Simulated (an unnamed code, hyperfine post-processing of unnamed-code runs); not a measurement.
# Fermi-contact shifts in CaFeSeO, part 2 of 2

Aim: the shifts that the unpaired electrons of Fe give to the NMR lines of 77Se, 17O and 43Ca in CaFeSeO at 340 K.

DFT, PBEsol+U, plane-wave PAW, default files, collinear spin, scalar-relativistic.

So far. Step 2 (All moments parallel): Spin density in the ac plane at fractional y = 0.250, with atoms of Se and Fe and Ca and O within 0.2 Å of it.

## Step 3: One ion reversed at a time

Above the ordering point the moments are not free: their couplings set the Weiss constant, which scales every shift. Reversing one ion measures these couplings, and shows at once how much of each shift that ion sends.

File input.yaml:

```yaml
crystal:
  lattice:
    - [6.034201, 0.0, 0.0]
    - [0.0, 3.937303, 0.0]
    - [0.0, 0.0, 13.494444]
  atoms:
    - { symbol: Se, position: [0.2565428734, 0.75, 0.5922009888] }
    - { symbol: Se, position: [0.7565428734, 0.75, 0.9077990112] }
    - { symbol: Se, position: [0.7434571266, 0.25, 0.4077990112] }
    - { symbol: Se, position: [0.2434571266, 0.25, 0.0922009888] }
    - { symbol: Fe, position: [0.3760932778, 0.75, 0.2023374399], spin: -3.2 }
    - { symbol: Fe, position: [0.8760932778, 0.75, 0.2976625601], spin: 3.2 }
    - { symbol: Fe, position: [0.6239067222, 0.25, 0.7976625601], spin: 3.2 }
    - { symbol: Fe, position: [0.1239067222, 0.25, 0.7023374399], spin: 3.2 }
    - { symbol: Ca, position: [0.2546567062, 0.75, 0.9126639202] }
    - { symbol: Ca, position: [0.7546567062, 0.75, 0.5873360798] }
    - { symbol: Ca, position: [0.7453432938, 0.25, 0.0873360798] }
    - { symbol: Ca, position: [0.2453432938, 0.25, 0.4126639202] }
    - { symbol: O, position: [0.1986375813, 0.75, 0.3231630959] }
    - { symbol: O, position: [0.6986375813, 0.75, 0.1768369041] }
    - { symbol: O, position: [0.8013624187, 0.25, 0.6768369041] }
    - { symbol: O, position: [0.3013624187, 0.25, 0.8231630959] }
magnetization:
  spin_polarized: true
kpoints:
  mp_grid: { grid: [4, 6, 2] }
scf:
  lower_state_search: "off"
  occupations: { method: fermi_dirac, width: 0.02 }
hamiltonian:
  xc: pbesol
  hubbard: [{ species: Fe, l: d, u_eff: 4 }]
output:
  efg:
    contact_densities: true
    quadrupole_moments_barn: { Ca: -0.0408, O: -0.02558 }
  forces: false
```

Started as:

```console
$ dft run input.yaml --threads 4 --pin off --max-ram 8192MiB --backend cpu --events-out ev --progress --plain --runs-dir out
```

The program printed:

```text
[a pick of lines, long numbers rounded; other set-up, energy and force rows are left out]
[...]
atom   1  Se V_zz =    -3.241989   η = 0.6331   by run symmetry: allowed
[...]
atom   2  Se V_zz =    -3.226410   η = 0.6296   by run symmetry: allowed
[...]
atom   3  Se V_zz =    -3.624340   η = 0.4980   by run symmetry: allowed
[...]
atom   4  Se V_zz =    -3.631966   η = 0.5089   by run symmetry: allowed
[...]
atom   5  Fe V_zz =   +10.879052   η = 0.2196   by run symmetry: allowed
[...]
atom   6  Fe V_zz =   +10.882148   η = 0.2097   by run symmetry: allowed
[...]
atom   7  Fe V_zz =   +10.758811   η = 0.3531   by run symmetry: allowed
[...]
atom   8  Fe V_zz =   +10.754749   η = 0.3536   by run symmetry: allowed
[...]
atom   9  Ca V_zz =    -3.296187   η = 0.4238   by run symmetry: allowed   C_q = +3.2518 MHz
[...]
atom  10  Ca V_zz =    -3.299088   η = 0.4221   by run symmetry: allowed   C_q = +3.2547 MHz
[...]
atom  11  Ca V_zz =    -3.247090   η = 0.4298   by run symmetry: allowed   C_q = +3.2034 MHz
[...]
atom  12  Ca V_zz =    -3.245075   η = 0.4277   by run symmetry: allowed   C_q = +3.2014 MHz
[...]
atom  13  O  V_zz =    +2.931577   η = 0.6135   by run symmetry: allowed   C_q = -1.8132 MHz
[...]
atom  14  O  V_zz =    +2.938012   η = 0.6053   by run symmetry: allowed   C_q = -1.8172 MHz
[...]
atom  15  O  V_zz =    +2.853309   η = 0.6372   by run symmetry: allowed   C_q = -1.7648 MHz
[...]
atom  16  O  V_zz =    +2.851775   η = 0.6354   by run symmetry: allowed   C_q = -1.7639 MHz
[...]
Occupation matrices written to <dir>
```

Wall time 56 s (4 threads of AMD EPYC 9R14 (Zen 4), shared host); peak memory 2.2 GiB; 3.6 min of CPU time.

The parallel state has -48919.1647 eV at zero smearing. Each flip reverses one ion with all its periodic images. It gives an energy and, by half the change of the contact field, the share of that set of ions in each shift at 340 K (ppm; atoms of one site can get unlike shares):

```tsv
atom reversed	energy (eV)	change (meV)	Se	O	Ca
Fe5	-48919.2888	-124.1	848 / 1970 / 2160 / 42000	54 / 388 / 5310 / 6480	52 / 546 / 2220 / 3190
```

In mean-field theory Θ = ΔE (S + 1) / (6 S k_B): Θ = -360 K. Couplings between an ion and its own images are missing, but in this cell they lie beyond the nearest magnetic neighbours. Θ = 0 is used for the shifts.

## Step 4: Cost against result

Spin transfer to the ligands hangs on how far the functional delocalises the open shell, so other levels show how much the fields depend on it.

Contact fields (T) with all moments parallel; times on 4 threads of AMD EPYC 9R14 (Zen 4), shared host.

```tsv
level	moment (μB)	time	Se	O	Ca
PBEsol +U Fe 4 eV	16.00	37 s	11.9	3.10	1.52
PBEsol +U Fe 3 eV	16.00	34 s	12.8	3.34	1.69
LDA +U Fe 4 eV	16.00	29 s	11.6	2.68	1.65
```

## Step 5: Shifts at temperature

The shift is δ = B · g μB (S + 1) / (3 k_B (T − Θ)) with g = 2; at 340 K and Θ = 0 K one tesla gives 3951 ppm. The anisotropy is a sum over point dipoles on the Fe ions, scaled alike; on atoms bound to Fe, spin in their own p shell adds an anisotropy that this leaves out.

```tsv
site	nucleus	δ_iso (ppm)	with the calculated Θ	reduced anisotropy (ppm)	asymmetry
Se	77Se	47000	22800	-1350	0.27
O	17O	12200	5940	4240	0.59
Ca	43Ca	6000	2910	621	0.02
```

The reduced anisotropy is δ_zz − δ_iso, with zz the principal value farthest from δ_iso. The Weiss constant adds its own doubt: exchange couplings from semilocal functionals with a U can miss even their sign, and a Θ lower by 100 K would lower every shift by 23 %.

## Step 6: Results

| Quantity | Value |
| --- | --- |
| spin of Fe | 2.00 |
| Weiss constant, mean field (rough, not used) | -360 K |
| 77Se contact shift at 340 K, Θ = 0 K | 47000 ppm |
| 17O contact shift at 340 K, Θ = 0 K | 12200 ppm |
| 43Ca contact shift at 340 K, Θ = 0 K | 6000 ppm |

**Reading.** At 340 K the Fe moments shift 77Se on Se by 47000 ppm, 17O on O by 12200 ppm and 43Ca on Ca by 6000 ppm, scaled with a pure Curie law. No measured Weiss constant is at hand, and the one from single flips is too rough to scale with, so the shifts are given for a pure Curie law; the couplings found are strong, so their size is uncertain by a factor of two or more. The calculated Θ of -360 K would multiply them by 0.49. Over the levels shown that keep the moment, the field at Se runs from 11.6 T (LDA +U Fe 4 eV) to 12.8 T (PBEsol +U Fe 3 eV). 2 further runs of this session (trial settings, or flips that did not finish) are not shown. All this holds only well above the ordering temperature and the strongest exchange, neither of which is computed. The orbital (chemical) shift and the pseudocontact shift from g anisotropy are not included. The moment is taken as spin only; Fe in this state can carry an orbital part, which raises the real effective moment. Couplings this strong may order the moments above this temperature, where no paramagnetic shift is seen. For anions bound to the magnetic ion the point-dipole anisotropy lacks the spin in their own p orbitals, and their lines are broad and relax fast. On O total and valence fields differ by over a quarter of the total (by up to 0.47 times the total); that core part hangs on the functional and on the program's treatment of the cores, and where it exceeds the total neither size nor sign of the shift is settled. The dipole sum is for a spherical crystallite; bulk susceptibility, which broadens real lines, and quadrupolar couplings are left out.

[Logs are printed without paths, hosts, clocks, repeated set-up lines and the standing remarks that a program may print on its own settings, such as how far it seeks lower states.]

[Hosts, paths, dates, database ids (printed as entryN), source tags and the programs' standing remarks are cut or masked in the printed files.]
